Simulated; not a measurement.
# LiPd (P-6m2): phonons along a line and the smearing

Aim: see how the phonons of LiPd (P-6m2) along the first symmetry line respond to the electronic smearing. The first relaxation steps of the session are not shown, so no cell shown is the starting entry, unless a step says so.

Main program and level: unnamed code; DFT PBEsol, scalar-relativistic, plane waves, PAW; PAW set soft_1.

Report form: the programs' logs are mostly left out.

### Step 1. The cell after earlier relaxation steps

The structure is hexagonal, space group P-6m2 (No. 187). The conventional cell has a = 2.739 Å, b = 2.739 Å, c = 4.155 Å, α = 90.00°, β = 90.00°, γ = 120.00°. Nearest to Li lie 6 Pd at 2.61 Å and 6 Li at 2.74 Å. Nearest to Pd lie 6 Li at 2.61 Å and 6 Pd at 2.74 Å. Farther neighbours are not listed.

Coordinates:

```cif
data_structure
_symmetry_space_group_name_H-M 'P 1'
_symmetry_Int_Tables_number 1
_cell_length_a 2.7386
_cell_length_b 2.7386
_cell_length_c 4.1553
_cell_angle_alpha 90.000
_cell_angle_beta 90.000
_cell_angle_gamma 120.000
_cell_volume 26.99
loop_
_atom_site_label
_atom_site_type_symbol
_atom_site_fract_x
_atom_site_fract_y
_atom_site_fract_z
_atom_site_occupancy
Li1 Li 0.00000 0.00000 0.00000 1
Pd2 Pd 0.33333 0.66667 0.50000 1
```

### Step 2. Relaxing tightly for phonons

Residual forces and stress shift phonon frequencies, so the cell is relaxed again, with tight thresholds and the mesh and smearing of this input. Earlier relaxation steps are not shown.

Contents of input.yaml:

```yaml
crystal:
  lattice:
    - [2.7386010815, 0.0, 0.0]
    - [-1.3693005408, 2.3716981074, 0.0]
    - [0.0, 0.0, 4.1553004853]
  atoms:
    - { symbol: Li, position: [0.0, 0.0, 0.0] }
    - { symbol: Pd, position: [0.3333333333, 0.6666666667, 0.5] }
kpoints:
  mp_grid: { grid: [12, 12, 8] }
hamiltonian:
  xc: pbesol
  pseudopotentials: { kind: paw, paw: { folder: soft_1 }, xc_functional: pbe }
scf:
  occupations: { method: methfessel_paxton, width: 0.2 }
output:
  forces: true
  stress: true
  eigenvalues: true
relax:
  adjacent_minimum: "off"
  f_tol: 0.001
  max_steps: 60
  cell: { stress_tol: 0.01 }
```

On the command line:

```
$ dft run input.yaml --threads 4 --pin off --max-ram 12288MiB --backend cpu --events-out ev --progress --plain --runs-dir out
```

Elapsed: 3.2 s, on 4 threads of Arm Neoverse V2, shared host; peak memory 0.35 GiB.

Little changed from the start: no atom moved by 0.005 Å and no cell edge by 0.1 %.

This step gave:

* pressure: -0.007253 GPa
* volume per atom: 13.50 Å³/atom
* metallic on mesh: yes
* gap on the k-mesh: 0 eV

The largest force is now zero by symmetry and the largest stress component 0.0082 GPa, small enough for phonons.

### Step 3. Wavevectors along a line: Fermi–Dirac smearing of 0.1 eV

Each wavevector is solved by itself, so no interpolation smooths a dip of the branch.

Contents of input.yaml:

```yaml
crystal:
  lattice:
    - [2.7382042933, 0.0, 0.0]
    - [-1.3691021467, 2.3713544788, 0.0]
    - [0.0, 0.0, 4.1582263998]
  atoms:
    - { symbol: Li, position: [0.0, 0.0, 0.0] }
    - { symbol: Pd, position: [0.3333333333, 0.6666666667, 0.5] }
kpoints:
  mp_grid: { grid: [24, 24, 12] }
hamiltonian:
  xc: pbesol
  pseudopotentials: { kind: paw, paw: { folder: soft_1 }, xc_functional: pbe }
scf:
  occupations: { method: fermi_dirac, width: 0.1 }
output:
  eigenvalues: true
phonons:
  method: dfpt
  qpoints:
    - [0, 0, 0]
    - [0.041666667, 0.0, 0.0]
    - [0.125, 0.0, 0.0]
    - [0.208333333, 0.0, 0.0]
    - [0.291666667, 0.0, 0.0]
    - [0.375, 0.0, 0.0]
    - [0.458333333, 0.0, 0.0]
```

Elapsed: 9.1 min, on 4 threads; peak memory 3.5 GiB; 35 min of CPU time.

Each wavevector solved by linear response. Frequency against |q| along the line:

| \|q\| along the line (Å⁻¹) | mode 1 (cm⁻¹) | mode 2 (cm⁻¹) | mode 3 (cm⁻¹) | mode 4 (cm⁻¹) | mode 5 (cm⁻¹) | mode 6 (cm⁻¹) |
| --- | --- | --- | --- | --- | --- | --- |
| 0.000 | 0 | 0 | 0 | 190 | 190 | 407 |
| 0.110 | 10.5 | 15.6 | 30.5 | 192 | 199 | 406 |
| 0.331 | 31.8 | 45.0 | 86.8 | 205 | 254 | 404 |
| 0.552 | 54.2 | 70.8 | 133 | 225 | 326 | 400 |
| 0.773 | 77.2 | 91.7 | 167 | 246 | 391 | 395 |
| 0.994 | 99.5 | 106 | 188 | 262 | 389 | 438 |
| 1.214 | 114 | 115 | 198 | 271 | 384 | 463 |

### Step 4. Phonons along a line: Fermi–Dirac smearing of 0.25 eV

The smearing blurs the Fermi surface that screens the phonons; a Fermi–Dirac width is an electronic temperature.

input.yaml, as its differences from that of step 3:

```diff
@@ -14,3 +14,3 @@
 scf:
-  occupations: { method: fermi_dirac, width: 0.1 }
+  occupations: { method: fermi_dirac, width: 0.25 }
 output:
```

Wider smearing eases the sum over k-points of a metal but moves the result away from its zero-temperature value.

Run time: 9.4 min. Hardware: 4 threads; peak memory 3.7 GiB.

Each wavevector solved by linear response. The frequency by |q| along the line:

| \|q\| along the line (Å⁻¹) | mode 1 (cm⁻¹) | mode 2 (cm⁻¹) | mode 3 (cm⁻¹) | mode 4 (cm⁻¹) | mode 5 (cm⁻¹) | mode 6 (cm⁻¹) |
| --- | --- | --- | --- | --- | --- | --- |
| 0.000 | 0 | 0 | 0 | 190 | 190 | 409 |
| 0.110 | 10.7 | 15.4 | 30.4 | 192 | 198 | 409 |
| 0.331 | 32.4 | 44.7 | 86.4 | 205 | 252 | 407 |
| 0.552 | 55.0 | 70.1 | 132 | 225 | 325 | 402 |
| 0.773 | 78.1 | 90.7 | 166 | 246 | 389 | 397 |
| 0.994 | 99.7 | 105 | 187 | 262 | 391 | 437 |
| 1.214 | 113 | 114 | 197 | 271 | 387 | 461 |

Against step 3 (now smearing width 0.25 eV), the free energy moves by -28.1 meV an atom.

### Step 5. Wavevectors along a line: Fermi–Dirac smearing of 0.04 eV

input.yaml, as its differences from that of step 4:

```diff
@@ -14,3 +14,3 @@
 scf:
-  occupations: { method: fermi_dirac, width: 0.25 }
+  occupations: { method: fermi_dirac, width: 0.04 }
 output:
```

Narrower smearing comes nearer the zero-temperature value but asks more of the mesh.

It took 8.9 min on 4 threads; peak memory 3.5 GiB; 34 min of CPU time.

Each wavevector solved by linear response. The frequency by |q| along the line:

| \|q\| along the line (Å⁻¹) | mode 1 (cm⁻¹) | mode 2 (cm⁻¹) | mode 3 (cm⁻¹) | mode 4 (cm⁻¹) | mode 5 (cm⁻¹) | mode 6 (cm⁻¹) |
| --- | --- | --- | --- | --- | --- | --- |
| 0.000 | 0 | 0 | 0 | 190 | 190 | 406 |
| 0.110 | 10.4 | 15.6 | 30.5 | 192 | 198 | 406 |
| 0.331 | 31.5 | 44.7 | 86.7 | 205 | 254 | 404 |
| 0.552 | 54.0 | 70.8 | 133 | 225 | 327 | 400 |
| 0.773 | 76.7 | 91.7 | 167 | 246 | 392 | 394 |
| 0.994 | 99.3 | 106 | 188 | 262 | 388 | 438 |
| 1.214 | 115 | 115 | 199 | 271 | 384 | 463 |

Against step 3 (now smearing width 0.04 eV), the free energy moves by +4.5 meV an atom.

### Step 6. Wavevectors along a line: Methfessel–Paxton smearing of 0.2 eV

The smearing blurs the Fermi surface that screens the phonons; a Methfessel–Paxton width blurs it less than a thermal one.

input.yaml, as its differences from that of step 5:

```diff
@@ -14,3 +14,3 @@
 scf:
-  occupations: { method: fermi_dirac, width: 0.04 }
+  occupations: { method: methfessel_paxton, width: 0.2 }
 output:
```

Wall time 9.1 min (4 threads); peak memory 3.5 GiB; 35 min of CPU time.

Each wavevector solved by linear response. The frequency by |q| along the line:

| \|q\| along the line (Å⁻¹) | mode 1 (cm⁻¹) | mode 2 (cm⁻¹) | mode 3 (cm⁻¹) | mode 4 (cm⁻¹) | mode 5 (cm⁻¹) | mode 6 (cm⁻¹) |
| --- | --- | --- | --- | --- | --- | --- |
| 0.000 | 0 | 0 | 0 | 189 | 189 | 406 |
| 0.110 | 10.4 | 15.6 | 30.5 | 192 | 198 | 406 |
| 0.331 | 31.5 | 44.8 | 86.7 | 205 | 254 | 404 |
| 0.552 | 54 | 70.8 | 133 | 225 | 327 | 400 |
| 0.773 | 76.7 | 91.7 | 167 | 246 | 392 | 394 |
| 0.994 | 99.3 | 106 | 188 | 262 | 388 | 438 |
| 1.214 | 115 | 115 | 199 | 271 | 383 | 463 |

Against step 3 (now occupations Methfessel-Paxton and smearing width 0.2 eV), the free energy moves by +5.4 meV an atom.

### Step 7. Smearing and the soft branch

Table of lowest frequency by |q| along the line:

| \|q\| along the line (Å⁻¹) | fermi dirac 0.1 eV, k 24x24x12 (cm⁻¹) | fermi dirac 0.25 eV, k 24x24x12 (cm⁻¹) | fermi dirac 0.04 eV, k 24x24x12 (cm⁻¹) | methfessel paxton 0.2 eV, k 24x24x12 (cm⁻¹) |
| --- | --- | --- | --- | --- |
| 0.000 | 0 | 0 | 0 | 0 |
| 0.110 | 10.5 | 10.7 | 10.4 | 10.4 |
| 0.331 | 31.8 | 32.4 | 31.5 | 31.5 |
| 0.552 | 54.2 | 55.0 | 54.0 | 54 |
| 0.773 | 77.2 | 78.1 | 76.7 | 76.7 |
| 0.994 | 99.5 | 99.7 | 99.3 | 99.3 |
| 1.214 | 114 | 113 | 115 | 115 |

### Step 8. Outcome

| Property | Result |
| --- | --- |
| phonon run of the rows without a label of their own | PBEsol, k 24×24×12 |
| lowest branch at the last solved point, Fermi–Dirac 0.1 eV | 114 cm⁻¹ at \|q\| = 1.21 Å⁻¹ |
| lowest branch at the last solved point, Fermi–Dirac 0.25 eV | 113 cm⁻¹ at \|q\| = 1.21 Å⁻¹ |
| lowest branch at the last solved point, Fermi–Dirac 0.04 eV | 115 cm⁻¹ at \|q\| = 1.21 Å⁻¹ |
| lowest branch at the last solved point, Methfessel–Paxton 0.2 eV | 115 cm⁻¹ at \|q\| = 1.21 Å⁻¹ |

**Reading.** No branch softens by more than 4 % of the top frequency as the smearing narrows, so no anomaly that hangs on the smearing shows at these points. The line holds 7 wavevectors, so a narrow dip between them would be missed. Between Fermi–Dirac 0.25 eV and Fermi–Dirac 0.04 eV the largest change, with modes counted by rank of frequency, is in mode 5 at |q| = 1.21 Å⁻¹, from 387 to 384 cm⁻¹; the branches hardly feel the smearing. Where branches cross, a count by rank can hide a softening. At the narrowest width the k mesh may not resolve the Fermi surface, so part of the change can be mesh noise. The PAW files were made for PBE; under other functionals the run regenerates their frozen core.

[Logs are printed without paths, hosts, clocks, repeated set-up lines and the standing remarks that a program may print on its own settings, such as how far it seeks lower states.]

[Hosts, paths, dates, database ids (printed as entryN), source tags and the programs' standing remarks are cut or masked in the printed files.]
